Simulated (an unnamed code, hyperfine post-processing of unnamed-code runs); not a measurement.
# Hyperfine shifts in Li3MnPCO7 from spin-polarised DFT, part 2 of 2

How far does Mn shift the 7Li, 31P and 13C resonances of Li3MnPCO7 at 340 K?

DFT, PBEsol+U, plane-wave PAW, default files, collinear spin, scalar-relativistic.

So far, absolute magnetization (μB): step 2 (saturated spin state) 10.0.

### 3. Spin flips

Above the ordering point the moments are not free: their couplings set the Weiss constant, which scales every shift. Reversing one ion measures these couplings, and shows at once how much of each shift that ion sends.

The input, input.yaml:

```yaml
crystal:
  lattice:
    - [5.194508, 0.0, 0.0]
    - [0.019642, 6.719945, 0.0]
    - [0.242614, 1.579357, 8.634493]
  atoms:
    - { symbol: Mn, position: [0.8574124429, 0.7479497099, 0.6258140887], spin: -4.2 }
    - { symbol: Mn, position: [0.1425875571, 0.2520502901, 0.3741859113], spin: 4.2 }
    - { symbol: P, position: [0.6541336107, 0.2477420504, 0.564462271] }
    - { symbol: P, position: [0.3458663893, 0.7522579496, 0.435537729] }
    - { symbol: O, position: [0.2342087453, 0.2880864788, 0.9105351477] }
    - { symbol: O, position: [0.0428524462, 0.8017211368, 0.888624344] }
    - { symbol: O, position: [0.6459916493, 0.7047186547, 0.8470586068] }
    - { symbol: O, position: [0.7423795777, 0.4175427036, 0.6512867103] }
    - { symbol: O, position: [0.8154596939, 0.0615816025, 0.6351273496] }
    - { symbol: O, position: [0.3609470506, 0.2044582698, 0.5889085861] }
    - { symbol: O, position: [0.2727015089, 0.6971554691, 0.6123604806] }
    - { symbol: O, position: [0.7272984911, 0.3028445309, 0.3876395194] }
    - { symbol: O, position: [0.6390529494, 0.7955417302, 0.4110914139] }
    - { symbol: O, position: [0.1845403061, 0.9384183975, 0.3648726504] }
    - { symbol: O, position: [0.2576204223, 0.5824572964, 0.3487132897] }
    - { symbol: O, position: [0.3540083507, 0.2952813453, 0.1529413932] }
    - { symbol: O, position: [0.9571475538, 0.1982788632, 0.111375656] }
    - { symbol: O, position: [0.7657912547, 0.7119135212, 0.0894648523] }
    - { symbol: C, position: [0.822993409, 0.7405031364, 0.944502117] }
    - { symbol: C, position: [0.177006591, 0.2594968636, 0.055497883] }
    - { symbol: Li, position: [0.4624742817, 0.4785101192, 0.7911787994] }
    - { symbol: Li, position: [0.3466676569, 0.8667901506, 0.7734096391] }
    - { symbol: Li, position: [0.0406997544, 0.223463925, 0.746634735] }
    - { symbol: Li, position: [0.9593002456, 0.776536075, 0.253365265] }
    - { symbol: Li, position: [0.6533323431, 0.1332098494, 0.2265903609] }
    - { symbol: Li, position: [0.5375257183, 0.5214898808, 0.2088212006] }
magnetization:
  spin_polarized: true
kpoints:
  mp_grid: { grid: [4, 3, 3] }
scf:
  lower_state_search: "off"
  occupations: { method: fermi_dirac, width: 0.02 }
hamiltonian:
  xc: pbesol
  hubbard: [{ species: Mn, l: d, u_eff: 3.9 }]
output:
  efg:
    contact_densities: true
    quadrupole_moments_barn: { Mn: 0.33, O: -0.02558, Li: -0.0401 }
  forces: false
```

The run is started by

```console
dft run input.yaml --threads 4 --pin off --max-ram 16384MiB --backend cpu --events-out ev --progress --plain --runs-dir out
```

The log of the run:

```text
[a pick of lines, long numbers rounded; other set-up, energy and force rows are left out]
[...]
atom   1  Mn V_zz =    -1.314037   η = 0.3978   by run symmetry: allowed   C_q = -10.4852 MHz
[...]
atom   2  Mn V_zz =    -1.314038   η = 0.3978   by run symmetry: allowed   C_q = -10.4852 MHz
[...]
atom   3  P  V_zz =    -0.578873   η = 0.7319   by run symmetry: allowed
[...]
atom   4  P  V_zz =    -0.578877   η = 0.7319   by run symmetry: allowed
[...]
atom   5  O  V_zz =   +11.843377   η = 0.9399   by run symmetry: allowed   C_q = -7.3254 MHz
[...]
atom   6  O  V_zz =   -11.476952   η = 0.9577   by run symmetry: allowed   C_q = +7.0987 MHz
[...]
atom   7  O  V_zz =   +12.180442   η = 0.4897   by run symmetry: allowed   C_q = -7.5339 MHz
[...]
atom   8  O  V_zz =    +8.914046   η = 0.0471   by run symmetry: allowed   C_q = -5.5135 MHz
[...]
atom  16  O  V_zz =   +12.180443   η = 0.4897   by run symmetry: allowed   C_q = -7.5339 MHz
[...]
atom  17  O  V_zz =   -11.476952   η = 0.9577   by run symmetry: allowed   C_q = +7.0987 MHz
[...]
atom  18  O  V_zz =   +11.843347   η = 0.9399   by run symmetry: allowed   C_q = -7.3254 MHz
[...]
atom  19  C  V_zz =    +2.360234   η = 0.3765   by run symmetry: allowed
[...]
atom  20  C  V_zz =    +2.360234   η = 0.3765   by run symmetry: allowed
[...]
atom  21  Li V_zz =    -0.181389   η = 0.4682   by run symmetry: allowed   C_q = +0.1759 MHz
[...]
atom  22  Li V_zz =    +0.143060   η = 0.5247   by run symmetry: allowed   C_q = -0.1387 MHz
[...]
atom  23  Li V_zz =    -0.258440   η = 0.4088   by run symmetry: allowed   C_q = +0.2506 MHz
[...]
atom  24  Li V_zz =    -0.258440   η = 0.4088   by run symmetry: allowed   C_q = +0.2506 MHz
[...]
atom  25  Li V_zz =    +0.143060   η = 0.5247   by run symmetry: allowed   C_q = -0.1387 MHz
[...]
atom  26  Li V_zz =    -0.181388   η = 0.4682   by run symmetry: allowed   C_q = +0.1759 MHz
[...]
Occupation matrices written to <dir>
```

It took 63 s on 4 threads of Arm Neoverse V1, shared host; peak memory 1.7 GiB.

The parallel state has -18795.4204 eV at zero smearing. Each flip reverses one ion with all its periodic images. It gives an energy and, by half the change of the contact field, the share of that set of ions in each shift at 340 K (ppm; atoms of one site can get unlike shares):

| atom reversed | energy (eV) | change (meV) | Li(1) | Li(2) | Li(3) | P | C | O(1) | O(2) |
| --- | --- | --- | --- | --- | --- | --- | --- | --- | --- |
| Mn1 | -18795.4230 | -2.7 | -0.1 / 18 | -52 / 21 | 6.5 / 68 | 3820 / 7450 | 1.6 / 689 | 47 / 302 | 0.8 / 3780 |

In mean-field theory Θ = ΔE (S + 1) / (6 S k_B): Θ = -7 K. Couplings between an ion and its own images are missing, but in this cell they lie beyond the nearest magnetic neighbours. Θ = 0 is used for the shifts.

### 4. Cost against result

Spin transfer to the ligands hangs on how far the functional delocalises the open shell, so other levels show how much the fields depend on it.

Contact fields (T) with all moments parallel; times on 4 threads of Arm Neoverse V1, shared host.

| level | moment (μB) | time | Li(1) | Li(2) | Li(3) | P | C | O(1) |
| --- | --- | --- | --- | --- | --- | --- | --- | --- |
| PBEsol +U Mn 3.9 eV | 10.00 | 46 s | 0.00384 | -0.00663 | 0.0162 | 2.45 | 0.150 | 0.0756 |
| PBEsol +U Mn 5 eV | 10.00 | 37 s | 0.00357 | -0.00618 | 0.0146 | 2.32 | 0.151 | 0.0609 |
| PBEsol +U Mn 3 eV | 10.00 | 37 s | 0.00416 | -0.00693 | 0.0177 | 2.56 | 0.149 | 0.0890 |

### 5. Scaling to the paramagnet

The shift is δ = B · g μB (S + 1) / (3 k_B (T − Θ)) with g = 2; at 340 K and Θ = 0 K one tesla gives 4610 ppm. The anisotropy is a sum over point dipoles on the Mn ions, scaled alike; on atoms bound to Mn, spin in their own p shell adds an anisotropy that this leaves out.

| site | nucleus | δ_iso (ppm) | reduced anisotropy (ppm) | asymmetry |
| --- | --- | --- | --- | --- |
| Li(1) | 7Li | 18 | 1190 | 0.49 |
| Li(2) | 7Li | -31 | 1320 | 0.63 |
| Li(3) | 7Li | 75 | -1010 | 0.45 |
| P | 31P | 11300 | -1410 | 0.68 |
| C | 13C | 691 | 2310 | 0.02 |
| O(1) | 17O | 349 | 938 | 0.23 |
| O(2) | 17O | 3790 | 2500 | 0.09 |
| O(3) | 17O | 9690 | 4150 | 0.13 |
| O(4) | 17O | 14400 | 3470 | 0.28 |
| O(5) | 17O | 16600 | 3880 | 0.44 |
| O(6) | 17O | 10600 | 3180 | 0.17 |
| O(7) | 17O | 8710 | 4960 | 0.25 |

The reduced anisotropy is δ_zz − δ_iso, with zz the principal value farthest from δ_iso. The Weiss constant adds its own doubt: exchange couplings from semilocal functionals with a U can miss even their sign, and a Θ lower by 100 K would lower every shift by 23 %.

7Li MAS at 2.35 T (38.9 MHz), 62.5 kHz, 340 K; contact and dipolar shift alone, no orbital or quadrupolar part; lines under 1.5 % of the strongest are left out. NMR lines, with heights relative to the strongest:

| position (ppm) | label | intensity |
| --- | --- | --- |
| -1637.7 | Li(2) -1 | 5.3 |
| -1589.5 | Li(1) -1 | 4.2 |
| -1532.4 | Li(3) -1 | 2.7 |
| -30.6 | Li(2) centre | 95 |
| 17.7 | Li(1) centre | 97 |
| 74.8 | Li(3) centre | 100 |
| 1576.6 | Li(2) +1 | 4.7 |
| 1624.8 | Li(1) +1 | 3.7 |
| 1682.0 | Li(3) +1 | 3.1 |

### 6. Outcome

* spin of Mn: 2.50
* Weiss constant, mean field (rough, not used): -7 K
* 7Li contact shift at 340 K, Θ = 0 K: 18, -31, 75 ppm
* 31P contact shift at 340 K, Θ = 0 K: 11300 ppm
* 13C contact shift at 340 K, Θ = 0 K: 691 ppm
* 17O contact shift at 340 K, Θ = 0 K: 349, 3790, 9690, 14400, 16600, 10600, 8710 ppm

**Reading.** At 340 K the Mn moments shift 7Li on Li(1) by 18 ppm, 7Li on Li(2) by -31 ppm, 7Li on Li(3) by 75 ppm, 31P on P by 11300 ppm, 13C on C by 691 ppm and 17O on O(1) by 349 ppm, scaled with a pure Curie law. No measured Weiss constant is at hand, and the one from single flips is too rough to scale with, so the shifts are given for a pure Curie law; each 30 K of Θ would move them by about 9 %. Over the levels shown that keep the moment, the field at Li(1) runs from 0.00357 T (PBEsol +U Mn 5 eV) to 0.00416 T (PBEsol +U Mn 3 eV). 1 further run of this session (trial settings, or flips that did not finish) is not shown. The shift of Li(2) is negative: the spin density at the nucleus is opposite to the Mn moments, the mark of spin polarisation outweighing delocalisation. All this holds only well above the ordering temperature and the strongest exchange, neither of which is computed. The orbital (chemical) shift and the pseudocontact shift from g anisotropy are not included. For anions bound to the magnetic ion the point-dipole anisotropy lacks the spin in their own p orbitals, and their lines are broad and relax fast. On O(1) total and valence fields differ by over a quarter of the total (by up to 0.56 times the total); that core part hangs on the functional and on the program's treatment of the cores, and where it exceeds the total neither size nor sign of the shift is settled. The dipole sum is for a spherical crystallite; bulk susceptibility, which broadens real lines, and quadrupolar couplings are left out.

[Logs are printed without paths, hosts, clocks, repeated set-up lines and the standing remarks that a program may print on its own settings, such as how far it seeks lower states.]

[Hosts, paths, dates, database ids (printed as entryN), source tags and the programs' standing remarks are cut or masked in the printed files.]
